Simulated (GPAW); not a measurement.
# Dielectric function and optical constants of BaF2 (Frankdicksonite), part 2 of 2

Aim: the dielectric function of BaF2 (Frankdicksonite), and the optical constants that follow from it.

GPAW 26.7.0; DFT, LDA, plane-wave PAW (GPAW data sets), scalar-relativistic, RPA, optical limit.

So far. Step 2 (Ground state): There is a gap, 6.42 eV on this mesh (points off the mesh can give less), so no carriers' term is needed.

## 4. Dielectric function, RPA

Transitions between filled and empty bands, summed over the zone, give the optical response, so mesh, band count and broadening shape it.

The induced potential is part of this response.

This step: DFT, LDA, plane-wave PAW (GPAW data sets), scalar-relativistic, RPA, optical limit (GPAW 26.7.0).

df.py reads:

```python
from gpaw.response.df import DielectricFunction

df = DielectricFunction('full.gpw', frequencies={'type': 'nonlinear', 'domega0': 0.03, 'omega2': 8},
                        ecut=50,
                        eta=0.15,
                        nbands=56,
                        txt='df.txt')
for direction in ['x']:
    df.get_dielectric_function(xc='RPA', direction=direction, filename=f'df_{direction}.csv')
```

Run with:

```
$ OMP_NUM_THREADS=1 python df.py
```

What it wrote:

```text
Using integrator: PointIntegrator
NonLinearFrequencyDescriptor(from 0.000 to 72.254 eV, 509 points)
Nonperiodic BCs:  [False False False]
Using integrator: PointIntegrator
NonLinearFrequencyDescriptor(from 0.000 to 72.254 eV, 509 points)
Nonperiodic BCs:  [False False False]

Calculating chi0 body with:
    Ground state adapter containing:
    Number of spins: 1
    Number of kpoints: 512
    Number of irreducible kpoints: 29
    Number of completely occupied states: 12
    Number of partially occupied states: 12

    Linear response parametrization:
    q_c: [0.0, 0.0, 0.0]
    Number of frequency points: 509
    Planewave cutoff: 50.0
    Number of bands: 56
    Number of planewaves: 59
    Broadening (eta): 0.15

Integrating chi0 body.

Symmetries of q_c:
    Direct symmetries (Uq -> q): 48
    Indirect symmetries (TUq -> q): 0
In total 48 allowed symmetries.

29 groups of equivalent kpoints. 94.3359375% reduction.

Integral kind: spectral function

Calculating chi0 optical extensions with:
    Ground state adapter containing:
    Number of spins: 1
    Number of kpoints: 512
    Number of irreducible kpoints: 29
    Number of completely occupied states: 12
    Number of partially occupied states: 12

    Linear response parametrization:
    Number of frequency points: 509
    Planewave cutoff: 50.0
    Number of bands: 56
    Number of planewaves: 59
    Broadening (eta): 0.15
Integrating chi0 head and wings.

Symmetries of q_c:
    Direct symmetries (Uq -> q): 48
    Indirect symmetries (TUq -> q): 0
In total 48 allowed symmetries.

29 groups of equivalent kpoints. 94.3359375% reduction.

Integral kind: spectral function wings
```

Elapsed: 13 s, on 1 thread of Arm Neoverse V1, shared host; peak memory 0.31 GiB.

Read-outs, printed or worked out from the files:

```
electronic dielectric constant ε∞, mean over x, y and z (by symmetry where fewer were run) : 2.316
main peak of Im epsilon, first axis                                                        : 9.684 eV
```

Some rows of df_x.csv (energy; Re and Im without local fields; Re and Im with them):

```text
0.000000, 2.546895, 0.000000, 2.316245, 0.000000
0.429336, 2.548873, 0.001386, 2.317940, 0.001188
0.878195, 2.555218, 0.002868, 2.323380, 0.002459
1.347938, 2.566710, 0.004496, 2.333239, 0.003859
1.840057, 2.584420, 0.006340, 2.348448, 0.005448
2.356191, 2.609850, 0.008504, 2.370318, 0.007320
2.898142, 2.645177, 0.011153, 2.400761, 0.009622
3.467895, 2.693696, 0.014562, 2.442684, 0.012603
4.067647, 2.760694, 0.019248, 2.500788, 0.016729
4.699832, 2.855448, 0.026316, 2.583374, 0.023005
5.367152, 2.996802, 0.038779, 2.707450, 0.034191
6.072622, 3.237013, 0.071713, 2.920738, 0.064248
6.819608, 3.679651, 0.418003, 3.317979, 0.385372
7.611886, 3.817083, 0.946009, 3.424119, 0.863777
8.453705, 4.153542, 1.170228, 3.682992, 1.009526
9.349861, 4.294903, 3.204297, 3.800700, 3.020040
10.305790, 1.884587, 3.427727, 1.645251, 3.018243
11.327680, 1.360565, 1.608692, 1.079071, 1.450724
12.422601, 0.743999, 1.478526, 0.446002, 1.425168
13.598673, 1.906941, 0.613250, 1.336252, 0.556530
```

Values under the direct gap are tails of Lorentzian lines. Im ε, E ∥ x against photon energy; read off at these points:

| photon energy (eV) | Im ε, E ∥ x |
| --- | --- |
| 0.000 | 0 |
| 0.250 | 6.9e-4 |
| 0.500 | 0.00138 |
| 0.750 | 0.00209 |
| 1.000 | 0.00281 |
| 1.250 | 0.00356 |
| 1.500 | 0.00433 |
| 1.750 | 0.00514 |
| 2.000 | 0.00600 |
| 2.250 | 0.00691 |
| 2.500 | 0.00789 |
| 2.750 | 0.00895 |
| 3.000 | 0.0101 |
| 3.250 | 0.0114 |
| 3.500 | 0.0128 |
| 3.750 | 0.0144 |
| 4.000 | 0.0162 |
| 4.250 | 0.0183 |
| 4.500 | 0.0207 |
| 4.750 | 0.0236 |
| 5.000 | 0.0272 |
| 5.250 | 0.0317 |
| 5.500 | 0.0375 |
| 5.750 | 0.0458 |
| 6.000 | 0.0588 |
| 6.250 | 0.0858 |
| 6.500 | 0.155 |
| 6.750 | 0.290 |
| 7.000 | 0.439 |
| 7.250 | 0.455 |
| 7.500 | 0.752 |
| 7.750 | 0.851 |
| 8.000 | 0.993 |
| 8.250 | 1.02 |
| 8.500 | 1.10 |
| 8.750 | 1.51 |
| 9.000 | 1.62 |
| 9.250 | 2.72 |
| 9.500 | 3.37 |
| 9.684 | 3.94 |
| 9.750 | 3.82 |
| 10.000 | 3.03 |
| 10.250 | 2.96 |
| 10.500 | 3.09 |
| 10.750 | 2.27 |
| 11.000 | 1.89 |
| 11.250 | 1.50 |
| 11.500 | 1.51 |
| 11.750 | 2.19 |
| 11.866 | 2.34 |
| 12.000 | 2.18 |
| 12.250 | 1.61 |
| 12.500 | 1.37 |
| 12.750 | 1.01 |
| 13.000 | 0.674 |
| 13.250 | 0.567 |
| 13.500 | 0.512 |
| 13.750 | 0.760 |

The Re ε, E ∥ x by photon energy:

| photon energy (eV) | Re ε, E ∥ x |
| --- | --- |
| 0.0 | 2.32 |
| 0.5 | 2.32 |
| 1.0 | 2.33 |
| 1.5 | 2.34 |
| 2.0 | 2.35 |
| 2.5 | 2.38 |
| 3.0 | 2.41 |
| 3.5 | 2.45 |
| 4.0 | 2.49 |
| 4.5 | 2.55 |
| 5.0 | 2.63 |
| 5.5 | 2.74 |
| 6.0 | 2.89 |
| 6.5 | 3.13 |
| 7.0 | 3.19 |
| 7.5 | 3.50 |
| 8.0 | 3.49 |
| 8.5 | 3.75 |
| 9.0 | 4.02 |
| 9.5 | 3.54 |
| 10.0 | 1.72 |
| 10.5 | 0.988 |
| 11.0 | 0.726 |
| 11.5 | 1.45 |
| 12.0 | 0.635 |
| 12.5 | 0.422 |
| 13.0 | 0.651 |
| 13.5 | 1.20 |

The Im ε, E ∥ x has structure finer than the step of the table below, so its rows give means over 0.5 eV, whole bins alone (the curve runs from 0 to 14.0 eV). Peaks (eV: height): without local fields 9.68: 4.35, 11.87: 2.57; with local fields 9.68: 3.94, 11.87: 2.34.

Values under the direct gap are tails of Lorentzian lines. The Im ε, E ∥ x by photon energy; means over each step:

| photon energy (eV) | without local fields | with local fields |
| --- | --- | --- |
| 0.5 | 0.00162 | 0.00139 |
| 1.0 | 0.00328 | 0.00282 |
| 1.5 | 0.00506 | 0.00434 |
| 2.0 | 0.00699 | 0.00601 |
| 2.5 | 0.00918 | 0.00791 |
| 3.0 | 0.0117 | 0.0101 |
| 3.5 | 0.0148 | 0.0128 |
| 4.0 | 0.0187 | 0.0162 |
| 4.5 | 0.0238 | 0.0208 |
| 5.0 | 0.0312 | 0.0274 |
| 5.5 | 0.0429 | 0.0379 |
| 6.0 | 0.0682 | 0.0610 |
| 6.5 | 0.175 | 0.160 |
| 7.0 | 0.446 | 0.411 |
| 7.5 | 0.786 | 0.717 |
| 8.0 | 1.07 | 0.968 |
| 8.5 | 1.36 | 1.17 |
| 9.0 | 1.98 | 1.82 |
| 9.5 | 3.69 | 3.40 |
| 10.0 | 3.49 | 3.14 |
| 10.5 | 3.20 | 2.87 |
| 11.0 | 2.07 | 1.87 |
| 11.5 | 1.88 | 1.65 |
| 12.0 | 2.23 | 2.09 |
| 12.5 | 1.39 | 1.34 |
| 13.0 | 0.765 | 0.719 |
| 13.5 | 0.618 | 0.564 |

The reflectivity at normal incidence, E ∥ x has structure finer than the step of the table below, so its rows give means over 0.25 eV, whole bins alone (the curve runs from 0 to 14.0 eV). Peaks (eV: height): 9.684: 19.8, 10.519: 18.8, 12.102: 15.3.

The reflectivity at normal incidence, E ∥ x by photon energy; means over each step:

photon energy (eV), reflectivity at normal incidence, E ∥ x (%) and a bar:
```
     0.25        4.3 #####
     0.50        4.3 #####
     0.75        4.3 #####
     1.00        4.3 #####
     1.25        4.3 #####
     1.50        4.4 #####
     1.75        4.4 #####
     2.00        4.4 #####
     2.25        4.5 #####
     2.50        4.5 #####
     2.75        4.6 #####
     3.00        4.7 #####
     3.25        4.8 #####
     3.50        4.8 ######
     3.75        4.9 ######
     4.00        5.0 ######
     4.25        5.2 ######
     4.50        5.3 ######
     4.75        5.5 #######
     5.00        5.6 #######
     5.25        5.8 #######
     5.50        6.1 ########
     5.75        6.4 ########
     6.00        6.7 #########
     6.25        7.2 ##########
     6.50        7.7 ###########
     6.75        8.4 ############
     7.00        8.3 ############
     7.25        9.0 #############
     7.50        9.7 ##############
     7.75        9.5 ##############
     8.00       10.1 ##############
     8.25        9.9 ##############
     8.50       11.2 ################
     8.75       12.0 ##################
     9.00       13.4 ####################
     9.25       16.3 #########################
     9.50       18.0 ############################
     9.75       19.1 ##############################
    10.00       16.4 #########################
    10.25       16.1 #########################
    10.50       18.2 ############################
    10.75       15.7 ########################
    11.00       12.5 ###################
    11.25        8.8 ############
    11.50        7.9 ###########
    11.75       12.0 ##################
    12.00       15.0 #######################
    12.25       13.7 #####################
    12.50       11.6 #################
    12.75        9.5 ##############
    13.00        4.6 #####
    13.25        2.2 #
    13.50        1.6 
    13.75        3.0 ##
```

Refractive index n and extinction k against photon energy:

| photon energy (eV) | n | k |
| --- | --- | --- |
| 0.0 | 1.52 | 0 |
| 0.5 | 1.52 | 4.5e-4 |
| 1.0 | 1.52 | 9.2e-4 |
| 1.5 | 1.53 | 0.00142 |
| 2.0 | 1.53 | 0.00196 |
| 2.5 | 1.54 | 0.00256 |
| 3.0 | 1.55 | 0.00326 |
| 3.5 | 1.56 | 0.00409 |
| 4.0 | 1.58 | 0.00513 |
| 4.5 | 1.60 | 0.00648 |
| 5.0 | 1.62 | 0.00838 |
| 5.5 | 1.66 | 0.0113 |
| 6.0 | 1.70 | 0.0173 |
| 6.5 | 1.77 | 0.0438 |
| 7.0 | 1.79 | 0.123 |
| 7.5 | 1.88 | 0.200 |
| 8.0 | 1.89 | 0.263 |
| 8.5 | 1.96 | 0.282 |
| 9.0 | 2.04 | 0.397 |
| 9.5 | 2.05 | 0.821 |
| 10.0 | 1.61 | 0.939 |
| 10.5 | 1.45 | 1.06 |
| 11.0 | 1.17 | 0.805 |
| 11.5 | 1.33 | 0.567 |
| 12.0 | 1.20 | 0.904 |
| 12.5 | 0.963 | 0.710 |
| 13.0 | 0.891 | 0.378 |
| 13.5 | 1.12 | 0.229 |

From ε follow the optical constants at some laser and lamp lines:

| wavelength (nm) | n | k | R (%) | 1/α |
| --- | --- | --- | --- | --- |
| 1064 | 1.53 | 0.001 | 4.3 | 78 µm |
| 633 | 1.53 | 0.002 | 4.4 | 26 µm |
| 532 | 1.54 | 0.002 | 4.5 | 18 µm |
| 450 | 1.55 | 0.003 | 4.6 | 12 µm |
| 308 | 1.58 | 0.005 | 5.1 | 4.7 µm |
| 248 | 1.62 | 0.008 | 5.6 | 2.4 µm |
| 193 | 1.76 | 0.037 | 7.6 | 410 nm |

Below the direct gap, k and the depth come from the tails of the Lorentzian lines, not from transitions.

Rows near the edge hang on the gap, which this functional as a rule makes too small, and phonon-assisted absorption is left out.

## 5. What came out

| Quantity | Value |
| --- | --- |
| electronic dielectric constant ε∞, mean over x, y and z (by symmetry where fewer were run) (RPA) | 2.32 |
| main peak of Im epsilon, first axis | 9.68 eV |

**Reading.** At this level (LDA, RPA) BaF2 has ε∞ = 2.32 and n = 1.52 at 1550 nm, and Im ε peaks at 9.7 eV. On the mesh the gap is 6.40 eV and the least direct gap 6.49 eV, so on this mesh the band edges lie at different points. Local fields change the static value along x from 2.55 to 2.32 (-9 %). Distinct maxima of Im ε, read by a parabola through the highest points, lie at 9.68 eV (3.9), 10.43 eV (3.2) and 11.87 eV (2.3). Excitons and phonon-assisted transitions are missing; LDA gaps are as a rule too small, which pulls the onset down and ε∞ up. Spin-orbit coupling is left out although heavy atoms are present. The sum runs over mesh points, so small or evenly spaced maxima can still be ripples of the mesh. In this version of GPAW the matrix elements of the optical limit are incomplete, which can lower ε − 1 by up to a tenth where first-row anions or d states rule, and shift it by more in d metals.

[Machine, clock and banner lines and Python warnings are left out of the logs.]

[Logs are printed without paths, hosts, clocks, repeated set-up lines and the standing remarks that a program may print on its own settings, such as how far it seeks lower states.]

[Hosts, paths, dates, database ids (printed as entryN), source tags and the programs' standing remarks are cut or masked in the printed files.]
